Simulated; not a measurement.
# Formation energy and levels of the vacancy V_Si in SiC (F-43m), part 2 of 2

Wanted: the transition levels of a vacancy in SiC (F-43m), from a cell of 64 host atoms with 1 Si taken out.

Place-levels on r2SCAN runs: charge-transition levels and formation energies with image-charge correction and potential alignment at the atomic sites; PAW set soft_1.

So far: The starting structure; What was run first.

### Step 3. Levels against the band edges, r2SCAN

A charged cell interacts with its images and the background, and its potential has another zero than the host's. place-levels removes the first by a point-charge model, screened by the static dielectric constant since the ions have relaxed around the charge, and the second by comparing potentials at atoms far from the defect.

The host is a run of the defect-free crystal in the same cutoffs, grids and k-points, so that basis and sampling errors cancel in part in the differences. The host is run in a cell of 8 atoms on a matching mesh. Its band edges are searched through the zone by a band path, so the gap is smaller than, or equal to, that on the mesh. Chemical potentials are energies per atom of Si (diamond), run with the same functional and cutoff.

Input file levels.point.yaml:

```yaml
host:
  run: host.point.run
states: [qm2.point.run, qm1_M1.point.run, q0.point.run, qp1_M1.point.run, qp2.point.run, qm1_M3.point.run, qp1_M3.point.run, qm2_M2.point.run, q0_M2.point.run, qp2_M2.point.run]
geometry_from:
  qm2.point.run: qm2.relax.run
  qm1_M1.point.run: qm1_M1.relax.run
  q0.point.run: q0.relax.run
  qp1_M1.point.run: qp1_M1.relax.run
  qp2.point.run: qp2.relax.run
  qm1_M3.point.run: qm1_M3.relax.run
  qp1_M3.point.run: qp1_M3.relax.run
  qm2_M2.point.run: qm2_M2.relax.run
  q0_M2.point.run: q0_M2.relax.run
  qp2_M2.point.run: qp2_M2.relax.run
  host.point.run: host.relax.run
chemical_potentials:
  Si:
    energy: -639.06578
    dataset: <sha256 of the dataset>
epsilon: 7.06
static_epsilon: 10.43
vertical:
  - { from: qm2.point.run, to: qm2.point_neutral.run }
  - { from: qm1_M1.point.run, to: qm1_M1.point_neutral.run }
  - { from: qp1_M1.point.run, to: qp1_M1.point_neutral.run }
  - { from: qp2.point.run, to: qp2.point_neutral.run }
  - { from: qm1_M3.point.run, to: qm1_M3.point_neutral.run }
  - { from: qp1_M3.point.run, to: qp1_M3.point_neutral.run }
  - { from: qm2_M2.point.run, to: qm2_M2.point_neutral.run }
  - { from: qp2_M2.point.run, to: qp2_M2.point_neutral.run }
```

Launch:

```
dft place-levels levels.point.yaml -- --threads 8 --pin off --max-ram 15073MiB
```

The log of the run:

```text
[... repeated set-up lines and file paths are left out, and long positions are rounded to six places ...]
(+2/+1) 0.348 eV beneath the valence edge (-0.583 eV without the band-filling correction), in the valence band
(+1/0) 0.020 eV beneath the valence edge, in the valence band
(0/-1) 0.895 eV above the valence edge, 0.798 eV under the conduction edge
(-1/-2) 1.881 eV above the valence edge (+2.093 eV without the band-filling correction), in the conduction band
formation energy of charge +2: +8.015 eV with the Fermi level at the valence edge
formation energy of charge +1: +7.667 eV with the Fermi level at the valence edge
formation energy of charge 0: +7.647 eV with the Fermi level at the valence edge
formation energy of charge -1: +8.542 eV with the Fermi level at the valence edge
formation energy of charge -2: +10.424 eV with the Fermi level at the valence edge
vertical -2 to 0: no energy, since no alignment is typed
  the change from vertical[0].from (qm2.point.run) to vertical[0].to (qm2.point_neutral.run): by its potential at epsilon 7.06 it stands at 0.482 0.479 0.479, with an rms radius of about 3.4 Å (2.0 2.0 2.0 Å across the planes of the cell's vectors); [...]
vertical -1 to 0: no energy, since no alignment is typed
  the change from vertical[1].from (qm1_M1.point.run) to vertical[1].to (qm1_M1.point_neutral.run): by its potential at epsilon 7.06 it stands at 0.412 0.409 0.629, with an rms radius of about 4.2 Å (2.5 2.5 2.3 Å across the planes of the cell's vectors); [...]
vertical +1 to 0: no energy, since no alignment is typed
  the change from vertical[2].from (qp1_M1.point.run) to vertical[2].to (qp1_M1.point_neutral.run): by its potential at epsilon 7.06 it stands at 0.494 0.528 0.494, with an rms radius of about 2.9 Å (1.7 1.6 1.7 Å across the planes of the cell's vectors); [...]
vertical +2 to 0: no energy, since no alignment is typed
  the change from vertical[3].from (qp2.point.run) to vertical[3].to (qp2.point_neutral.run): by its potential at epsilon 7.06 it stands at 0.496 0.496 0.497, with an rms radius of about 3.5 Å (2.0 2.0 2.0 Å across the planes of the cell's vectors); [...]
vertical -1 to 0: no energy, since no alignment is typed
  the change from vertical[4].from (qm1_M3.point.run) to vertical[4].to (qm1_M3.point_neutral.run): by its potential at epsilon 7.06 it stands at 0.496 0.495 0.496, with an rms radius of about 4.5 Å (2.6 2.6 2.6 Å across the planes of the cell's vectors); [...]
vertical +1 to 0: no energy, since no alignment is typed
  the change from vertical[5].from (qp1_M3.point.run) to vertical[5].to (qp1_M3.point_neutral.run): by its potential at epsilon 7.06 it stands at 0.476 0.534 0.533, with an rms radius of about 3.6 Å (2.1 2.0 2.0 Å across the planes of the cell's vectors); [...]
vertical -2 to 0: no energy, since no alignment is typed
  the change from vertical[6].from (qm2_M2.point.run) to vertical[6].to (qm2_M2.point_neutral.run): by its spins about the atoms it stands at 0.539 0.539 0.539, with an rms radius of about 3.3 Å (1.9 1.9 1.9 Å across the planes of the cell's vectors); [...]
vertical +2 to 0: no energy, since no alignment is typed
  the change from vertical[7].from (qp2_M2.point.run) to vertical[7].to (qp2_M2.point_neutral.run): by its spins about the atoms it stands at 0.653 0.340 0.339, with an rms radius of about 3.1 Å (1.9 1.7 1.7 Å across the planes of the cell's vectors); [...]
  edges by r2scan, gap 1.693 eV; the host is sampled to repeats of 24.64 Å
  the defect's cells are sampled to repeats of 24.64 Å, like sampling
  charge +2: -27894.0115 eV with its correction of -0.105 eV, at epsilon 10.43, aligned at sites: -0.5019 eV, mean over 35 atomic sites at or beyond 4.36 Å from the host's site at [0.5001, 0.5001, 0.5001] by the defect at [0.5000, 0.5000, 0.5000], with [...]
  charge +1: -27885.1992 eV with its correction of -0.205 eV, at epsilon 10.43, aligned at sites: -0.4299 eV, mean over 35 atomic sites at or beyond 4.36 Å from the host's site at [0.5001, 0.5001, 0.5001] by the defect at [0.5000, 0.5000, 0.5000], with [...]
  states[3] (qp1_M1.point.run): levels filled in part (TS 0.003 eV): its energy is of no whole electron's
  charge 0: +0.000 eV for its dipole among its images, +0.000 omitted
  charge -1: -27865.5343 eV with its correction of +0.545 eV, at epsilon 10.43, aligned at sites: -0.3201 eV, mean over 35 atomic sites at or beyond 4.36 Å from the host's site at [0.5001, 0.5001, 0.5001] by the defect at [0.5000, 0.5000, 0.5000], with [...]
  charge -2: -27854.0465 eV with its correction of +1.486 eV, at epsilon 10.43, aligned at sites: -0.2936 eV, mean over 35 atomic sites at or beyond 4.36 Å from the host's site at [0.5001, 0.5001, 0.5001] by the defect at [0.5000, 0.5000, 0.5000], with [...]
  charge +2: states[9] (qp2_M2.point.run) stands 0.080 eV higher, with a moment of 2.00 μB against 0.00
  states[9] (qp2_M2.point.run): levels filled in part (TS 0.009 eV): its energy is of no whole electron's
  charge +1: states[6] (qp1_M3.point.run) stands 0.347 eV higher, with a moment of 3.00 μB against 1.00
  states[6] (qp1_M3.point.run): levels filled in part (TS 0.006 eV): its energy is of no whole electron's
  charge 0: states[2] (q0.point.run) stands 0.736 eV higher, with a moment of 0.00 μB against 2.00
  charge -1: states[1] (qm1_M1.point.run) stands 0.177 eV higher, with a moment of 1.00 μB against 3.00
  charge -2: states[0] (qm2.point.run) stands 0.498 eV higher, with a moment of 0.00 μB against 2.00
  states[0] (qm2.point.run): levels filled in part (TS 0.024 eV): its energy is of no whole electron's
  of states[4] (qp2.point.run): it parts from the run at its places by a charge that spreads by about 2 Å along one vector (1.5 Å or more is wide), by its potential at epsilon 7.06, taken for that of held ions (one typed too small widens it), where the cell [...]
  of states[3] (qp1_M1.point.run): it parts from the run at its places by a charge that spreads by about 1.7 Å along one vector (1.5 Å or more is wide), by its potential at epsilon 7.06, taken for that of held ions (one typed too small widens it), where the [...]
  of states[8] (q0_M2.point.run): stability_check_not_made
  of states[5] (qm1_M3.point.run): it parts from the run at its places by a charge that spreads by about 2.6 Å along one vector (1.5 Å or more is wide), by its potential at epsilon 7.06, taken for that of held ions (one typed too small widens it), where the [...]
  of states[7] (qm2_M2.point.run): it parts from the run at its places by a charge that spreads by about 1.9 Å along one vector (1.5 Å or more is wide), by the spins about the atoms, where the cell does not tell a trapped carrier from a band state. [...]
  of states[9] (qp2_M2.point.run): it parts from the run at its places by a charge that spreads by about 1.9 Å along one vector (1.5 Å or more is wide), by the spins about the atoms, where the cell does not tell a trapped carrier from a band state. [...]
  of states[6] (qp1_M3.point.run): it parts from the run at its places by a charge that spreads by about 2.1 Å along one vector (1.5 Å or more is wide), by its potential at epsilon 7.06, taken for that of held ions (one typed too small widens it), where the [...]
  of states[2] (q0.point.run): its displacements don't fall off away from the defect: farther atoms stand 0.011 Å off the host's places. [...]
  of states[1] (qm1_M1.point.run): it parts from the run at its places by a charge that spreads by about 2.5 Å along one vector (1.5 Å or more is wide), by its potential at epsilon 7.06, taken for that of held ions (one typed too small widens it), where the [...]
  of states[0] (qm2.point.run): it parts from the run at its places by a charge that spreads by about 2 Å along one vector (1.5 Å or more is wide), by its potential at epsilon 7.06, taken for that of held ions (one typed too small widens it), where the cell [...]
  vertical[0].from (qm2.point.run): levels filled in part (TS 0.024 eV): its energy is of no whole electron's
  of vertical[0].from (qm2.point.run): it parts from the run at its places by a charge that spreads by about 2 Å along one vector (1.5 Å or more is wide), by its potential at epsilon 7.06, taken for that of held ions (one typed too small widens it), where the [...]
  of vertical[1].from (qm1_M1.point.run): stability_check_not_made; [...]
  vertical[2].from (qp1_M1.point.run): levels filled in part (TS 0.003 eV): its energy is of no whole electron's
  of vertical[2].from (qp1_M1.point.run): its displacements don't fall off away from the defect: farther atoms stand 0.011 Å off the host's places. [...]
  of vertical[2].to (qp1_M1.point_neutral.run): its displacements don't fall off away from the defect: farther atoms stand 0.011 Å off the host's places. [...]
  of vertical[3].from (qp2.point.run): it parts from the run at its places by a charge that spreads by about 2 Å along one vector (1.5 Å or more is wide), by its potential at epsilon 7.06, taken for that of held ions (one typed too small widens it), where the [...]
  of vertical[4].from (qm1_M3.point.run): stability_check_not_made; [...]
  vertical[5].from (qp1_M3.point.run): levels filled in part (TS 0.006 eV): its energy is of no whole electron's
  of vertical[5].from (qp1_M3.point.run): its moments are held at its close (magnetization.spin_locking), by a field of 0.189 eV a Bohr magneton, and its energy and levels are of the state that this holds: a run that lets them go can end lower; [...]
  of vertical[6].from (qm2_M2.point.run): stability_check_not_made; [...]
  vertical[7].from (qp2_M2.point.run): levels filled in part (TS 0.009 eV): its energy is of no whole electron's
  of vertical[7].from (qp2_M2.point.run): its moments are held at its close (magnetization.spin_locking), by a field of 0.208 eV a Bohr magneton, and its energy and levels are of the state that this holds: a run that lets them go can end lower; [...]
```

It took 1.9 s on 8 threads of Arm Neoverse N1, shared host.

Levels between the charges placed, in eV above the valence top:

|  | gap (eV) | (+2/+1) | (+1/0) | (0/−1) | (−1/−2) |
| --- | --- | --- | --- | --- | --- |
| r2SCAN | 1.69 | -0.35 | -0.02 | 0.90 | 1.88 |

Corrections by state:

| charge | moment (μB) | image terms and alignment (eV) | band filling (eV) | ε used | over the lowest of its charge, as the program ranks them, band filling apart (eV) |
| --- | --- | --- | --- | --- | --- |
| +2 | 0.0 | -0.105 | -0.234 | 10.43 | 0.000 |
| +1 | 1.0 | -0.205 | - | 10.43 | 0.000 |
| 0 | 2.0 | 0.000 | - | - | 0.000 |
| −1 | 3.0 | 0.545 | - | 10.43 | 0.000 |
| −2 | 2.0 | 1.486 | -0.212 | 10.43 | 0.000 |
| +2 | 2.0 | -0.183 | - | 10.43 | 0.080 |
| +1 | 3.0 | -0.236 | - | 10.43 | 0.347 |
| 0 | 0.0 | 0.000 | - | - | 0.736 |
| −1 | 1.0 | 0.547 | - | 10.43 | 0.177 |
| −2 | 0.0 | 1.509 | - | 10.43 | 0.498 |

The charged structures listed were also run neutral, and place-levels reads from each pair, by the potential or the spins, how wide the charge is by which they differ; that can be the carrier of either run.

| charge | rms radius (Å) | spread where it is widest against the cell (Å) | wide from (Å) | reading |
| --- | --- | --- | --- | --- |
| +2 | 3.5 | 2.01 | 1.51 | wide |
| +1 | 2.9 | 1.68 | 1.51 | wide |
| −1 | 4.5 | 2.62 | 1.51 | wide |
| −2 | 3.3 | 1.88 | 1.51 | wide |

The neutral runs of these pairs need not share the spin of the lowest neutral state, and very wide values only mean spread over the cell.

From the program's caveats on the states, each cut to its opening words:

- charge +2, −2: it parts from the run at its places by a charge that spreads by about 2 Å along one vector (1.5 Å or more is wide), by its potential at epsilon 7.06, taken for [...]
- charge +2: a band-filling correction moves a carrier to the host's band edge, which changes its energy by -0.234 eV
- charge +2: the host's ions (past the first shell or, of a walk that freed a part, those that it held) aren't shown at rest: they stand up to 0.066 Å off their sites, 0.55 [...]
- charge +1 (1 μB): it parts from the run at its places by a charge that spreads by about 1.7 Å along one vector (1.5 Å or more is wide), by its potential at epsilon 7.06, taken [...]
- charge +1 (1 μB): the host's ions (past the first shell or, of a walk that freed a part, those that it held) aren't shown at rest: they stand up to 0.039 Å off their sites, 0.76 [...]
- charge +1 (1 μB), 0: its displacements don't fall off away from the defect: farther atoms stand 0.011 Å off the host's places
- charge +1 (1 μB), 0 (2 μB), −1 (3 μB), −2 (2 μB), +2 (2 μB), +1 (3 μB), −1 (1 μB): flagged: stability check not made
- charge −1 (3 μB): it parts from the run at its places by a charge that spreads by about 2.6 Å along one vector (1.5 Å or more is wide), by its potential at epsilon 7.06, taken [...]
- charge −2 (2 μB), +2 (2 μB): it parts from the run at its places by a charge that spreads by about 1.9 Å along one vector (1.5 Å or more is wide), by the spins about the atoms, where the [...]
- charge −2 (2 μB): a band-filling correction moves a carrier to the host's band edge, which changes its energy by -0.212 eV
- charge −2 (2 μB): its alignment with the host at atomic sites is doubtful: the mean over the far sites moves by -0.0548 eV from their farther parts to their nearer, more than [...]
- charge −2 (2 μB): the host's ions (past the first shell or, of a walk that freed a part, those that it held) aren't shown at rest: they stand up to 0.065 Å off their sites, 0.77 [...]
- charge +2 (2 μB): the host's ions (past the first shell or, of a walk that freed a part, those that it held) aren't shown at rest: they stand up to 0.044 Å off their sites, 0.41 [...]
- charge +2 (2 μB): its moments are held at its close (magnetization.spin_locking), by a field of 0.208 eV a Bohr magneton, and its energy and levels are of the state that this [...]

The host's formation energy from the elements is -0.355 eV per atom; it sets how far the chemical potentials can move.

Limit set by the element alone; other compounds of these elements are not counted. Chemical potentials from the elements' reference states: C 0.00 eV, Si -0.71 eV. Formation energies (C-rich), with the Fermi level at the valence top and at the conduction bottom (gap 1.69 eV):

| charge | at valence top (eV) | at conduction bottom (eV) | correction included (eV) |
| --- | --- | --- | --- |
| +2 | 7.31 | 10.69 | -0.34 |
| +1 | 6.96 | 8.65 | -0.21 |
| 0 | 6.94 | 6.94 | 0.00 |
| −1 | 7.83 | 6.14 | 0.54 |
| −2 | 9.71 | 6.33 | 1.27 |

```csv
Fermi level (eV),lowest formation energy (eV)
0.00,6.94
0.15,6.94
0.31,6.94
0.46,6.94
0.62,6.94
0.77,6.94
0.92,6.91
1.08,6.75
1.23,6.60
1.39,6.45
1.54,6.29
1.69,6.14
```

Limit set by the element alone; other compounds of these elements are not counted. Chemical potentials from the elements' reference states: Si 0.00 eV, C -0.71 eV. Formation energies (Si-rich), with the Fermi level at the valence top and at the conduction bottom (gap 1.69 eV):

| charge | at valence top (eV) | at conduction bottom (eV) | correction included (eV) |
| --- | --- | --- | --- |
| +2 | 8.02 | 11.40 | -0.34 |
| +1 | 7.67 | 9.36 | -0.21 |
| 0 | 7.65 | 7.65 | 0.00 |
| −1 | 8.54 | 6.85 | 0.54 |
| −2 | 10.42 | 7.04 | 1.27 |

| Fermi level (eV) | lowest formation energy (eV) |
| --- | --- |
| 0.00 | 7.65 |
| 0.15 | 7.65 |
| 0.31 | 7.65 |
| 0.46 | 7.65 |
| 0.62 | 7.65 |
| 0.77 | 7.65 |
| 0.92 | 7.62 |
| 1.08 | 7.46 |
| 1.23 | 7.31 |
| 1.39 | 7.16 |
| 1.54 | 7.00 |
| 1.69 | 6.85 |

### Step 4. The same at the relaxations' own k-points

The relaxations' own energies give the levels at their sampling, for comparison.

Input file levels.relax_mesh.yaml:

```yaml
host:
  run: host.relax.run
states: [qm2.relax.run, qm1_M1.relax.run, q0.relax.run, qp1_M1.relax.run, qp2.relax.run, qm1_M3.relax.run, qp1_M3.relax.run, qm2_M2.relax.run, q0_M2.relax.run, qp2_M2.relax.run]
chemical_potentials:
  Si:
    energy: -639.06578
    dataset: <sha256 of the dataset>
```

Launch:

```
dft place-levels levels.relax_mesh.yaml -- --threads 8 --pin off --max-ram 15073MiB
```

The log of the run:

```text
[...]
(+1/0) 0.066 eV above the valence edge, 1.618 eV under the conduction edge
(0/-1) 0.949 eV above the valence edge, 0.735 eV under the conduction edge
[...]
formation energy of charge +2: +7.544 eV with the Fermi level at the valence edge
formation energy of charge +1: +7.499 eV with the Fermi level at the valence edge
formation energy of charge 0: +7.565 eV with the Fermi level at the valence edge
formation energy of charge -1: +8.513 eV with the Fermi level at the valence edge
formation energy of charge -2: +10.397 eV with the Fermi level at the valence edge
  edges by r2scan, gap 1.684 eV; the host is sampled to repeats of 12.32 Å
[... the lines on each state left out ...]
```

Elapsed: 0.5 s, on 8 threads.

Levels between neighbouring charges, in eV above the valence top:

|  | gap (eV) | (+2/+1) | (+1/0) | (0/−1) | (−1/−2) |
| --- | --- | --- | --- | --- | --- |
| one point at (¼, ¼, ¼) | 1.68 | -0.05 | 0.07 | 0.95 | 1.88 |
| a 2×2×2 shifted mesh | 1.69 | -0.35 | -0.02 | 0.90 | 1.88 |

Going from one point at (¼, ¼, ¼) to a 2×2×2 shifted mesh moves the levels that carry no band-filling term by up to 0.09 eV and formation energies against the elements by up to 0.47 eV; band-filling terms, which differ between samplings, are in these energies.

### Step 5. Summary of results

```
gap of the host                                                          : 1.69 eV (r2SCAN)
level (plus 2/plus 1)                                                    : 0.35 eV below the valence top (-0.58 eV above the valence top without the band-filling term)
level (plus 1/0)                                                         : 0.02 eV below the valence top
level (0/minus 1)                                                        : 0.90 eV above the valence top
level (minus 1/minus 2)                                                  : 1.88 eV above the valence top, past the conduction bottom (2.09 eV above the valence top without the band-filling term)
lowest of the charges placed, just above the valence top (0.02 eV)       : 0
lowest of the charges placed, just below the conduction bottom (0.02 eV) : −1
lowest formation energy at mid-gap of the charges run, C-rich            : 6.94 eV
lowest formation energy at mid-gap of the charges run, Si-rich           : 7.65 eV
```

Of the charges placed (−2, −1, 0, +1 and +2), the lowest changes at 0.90 eV (0/−1) above the valence top, in a gap of 1.69 eV. (+1/0) lies 0.02 eV from a band edge, less than the doubt on such levels. States placed: +2 at 0 μB and 2 μB; +1 at 1 μB and 3 μB; 0 at 2 μB and 0 μB; −1 at 3 μB and 1 μB; −2 at 2 μB and 0 μB. Other spin states or structures, where not listed, weren't placed. The program finds carriers beyond a band edge of the host and adds a band-filling term at charge −2 (-0.21 eV) and +2 (-0.23 eV); steps to such a charge show no bound level, and a defect level inside a band would be read the same way. Corrections reach 1.5 eV, so the cell is small for these charges and their levels are rough. Going from one point at (¼, ¼, ¼) to a 2×2×2 shifted mesh moves the levels that carry no band-filling term by up to 0.09 eV and formation energies against the elements by up to 0.47 eV; band-filling terms, which differ between samplings, are in these energies. The program doubts the alignment of potentials for at least one state, a sign that the cell is small. Keep in mind: the images are only 8.7 Å apart; r2SCAN makes the gap too small and tends to spread out bound carriers; force components of up to 0.74 eV/Å remain in a run at the final settings.

Comparison with the measured values:

| quantity | measured | r2SCAN |
| --- | --- | --- |
| band gap (least gap of the host) (eV) | 2.4 | 1.69 (-0.71 eV) |

Measured values from pmc:7200658 (2020).

How well it matches: The band gap is off by -0.71 eV: a clear miss. Local and semilocal functionals usually give gaps below the measured ones. Zero-point and thermal motion shift the measured gap.

[Logs are printed without paths, hosts, clocks, repeated set-up lines and the standing remarks that a program may print on its own settings, such as how far it seeks lower states.]

[Hosts, paths, dates, database ids (printed as entryN), source tags and the programs' standing remarks are cut or masked in the printed files.]

[Where a table of states has a column of steps, it counts the stored structures, which are thinned; the runs took as many ionic steps or more.]

[A defect's name tells the site on which it was built; relaxed atoms can leave that site.]

[For some hosts the program warned that the k-mesh of the response run may be too coarse for force constants and the static dielectric constant; such warnings are not shown here.]
